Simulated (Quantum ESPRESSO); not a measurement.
Records of electronic-structure calculations.

**Magnetic state of MoPO5 from several starts**

It takes space group P4/n (No. 85, tetragonal). The conventional cell has a = 6.206 Å, b = 6.206 Å, c = 4.214 Å, α = 90.00°, β = 90.00°, γ = 90.00°. Nearest to Mo lie 5 O at 1.68 to 1.98 Å. P has 4 O at 1.53 Å nearest. Nearest to O lie 1 P at 1.53 Å and 1 Mo at 1.98 Å. Nearest to O lie 1 Mo at 1.68 Å. Farther neighbours and most contacts between anions are not listed.

```yaml
method: PBE with U = 2 eV on Mo d (ortho-atomic projectors); plane waves with GBRV 1.5 PBE potentials, no spin-orbit coupling, projections on orthogonalised atomic orbitals (and 2 further levels or steps)
program: Quantum ESPRESSO 7.5
settings_of_one_run: GBRV 1.5 PBE, cutoff 544.23 eV, 6×6×6 k-mesh, 69 bands, fermi-dirac occupations, smearing width 0.1 eV, collinear spin, SCF threshold 2.80e-8, Hubbard form dudarev, Hubbard projectors ortho-atomic, starting moments on Mo, summing to 0 μB
cost: 4 runs, 16 min in all on 4 MPI ranks of Intel Xeon at 2.70GHz, shared host (the runs of this entry)
notes: Only these 2 starts were compared; other wavevectors, canted and longer-period orders were not.
lowest_state_found: antiferromagnetic (from antiferro +-)
largest_site_moment: 0.396 μB
next_state_with_moments: ferromagnetic, 1.62 meV a seeded atom higher
```

The two lowest states lie so close that the mesh, the smearing, the functional or spin–orbit coupling could swap them. The largest moment reads 0.40 μB in the sphere and 0.90 μB by Löwdin projection; a site moment hangs on how space is shared out.

[Logs and program files are shortened in this print: banners, set-up blocks, solver, clock and traceback lines can be left out without a mark of their own.]

[Logs are printed without paths, hosts, clocks, repeated set-up lines and the standing remarks that a program may print on its own settings, such as how far it seeks lower states.]

[Hosts, paths, dates, database ids (printed as entryN), source tags and the programs' standing remarks are cut or masked in the printed files.]

[Where a cell is said to come from a database of computed structures, the database is the Materials Project.]
